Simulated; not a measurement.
The system is EuCd2Sb2, space group P-3m1.

```
Eu Cd Sb
1.0
     4.74392    0.00000    0.00000
    -2.37196    4.10836    0.00000
     0.00000    0.00000    7.70452
Eu Cd Sb
1 2 2
Cartesian
  0.0000 0.0000 0.0000
  2.3720 1.3695 2.8145
  0.0000 2.7389 4.8900
  2.3720 1.3695 5.8124
  0.0000 2.7389 1.8921
```

Method: PBEsol with U = 6 eV on Eu f; plane-wave spin-polarised DFT, collinear, default PAW files, self-consistent single point. Run with cutoff 420 eV, 10×10×6 k-mesh, Fermi-Dirac occupations, smearing width 0.1 eV, search for lower states off, initial order ferro +, supercell matrix ([1, 0, 0], [0, 1, 0], [0, 0, 1]), start orbitals atoms, PAW set soft 2, starting moments 7 0 0 0 0 μB. The run is spin-polarised. Functional: PBEsol with U = 6 eV on Eu f. The cell is a computed entry of a database, at its computed volume; whether it is the phase that this substance takes at low temperature was not checked, so the results belong to this structure alone. The program's own search for lower states was off in the run that this rests on. The 4f shell is half filled, so it carries no orbital moment to first order.

**Question.** Give the site moment at this level of theory.

By Hund's rule a half-filled 4f shell holds seven parallel spins, so Eu carries about 7 μB. The site moments add up to 6.89 μB, near the cell's 6.99 μB; the rest lies between the atoms. Symmetry leaves 3 kinds of site among the 5 atoms, and equivalent atoms carry values of equal size. Of the site moment by atom, the largest in size is 6.95 μB, on Eu1.

Site moment by atom:

| atom | site moment (μB) |
| --- | --- |
| Eu1 | 6.95 |
| Cd2 | -0.01 |
| Cd3 | -0.01 |
| Sb4 | -0.02 |
| Sb5 | -0.02 |

Cost of the run (SCF, PBEsol+U, spin-polarised, EuCd2Sb2, 5 atoms, k-mesh 10×10×6, cutoff 420 eV): 36 s of wall time on 4 threads of Arm Neoverse V1, shared host.

[Logs and program files are shortened in this print: banners, set-up blocks, solver, clock and traceback lines can be left out without a mark of their own.]

[Logs are printed without paths, hosts, clocks, repeated set-up lines and the standing remarks that a program may print on its own settings, such as how far it seeks lower states.]

[Hosts, paths, dates, database ids (printed as entryN), source tags and the programs' standing remarks are cut or masked in the printed files.]

[Where a cell is said to come from a database of computed structures, the database is the Materials Project.]
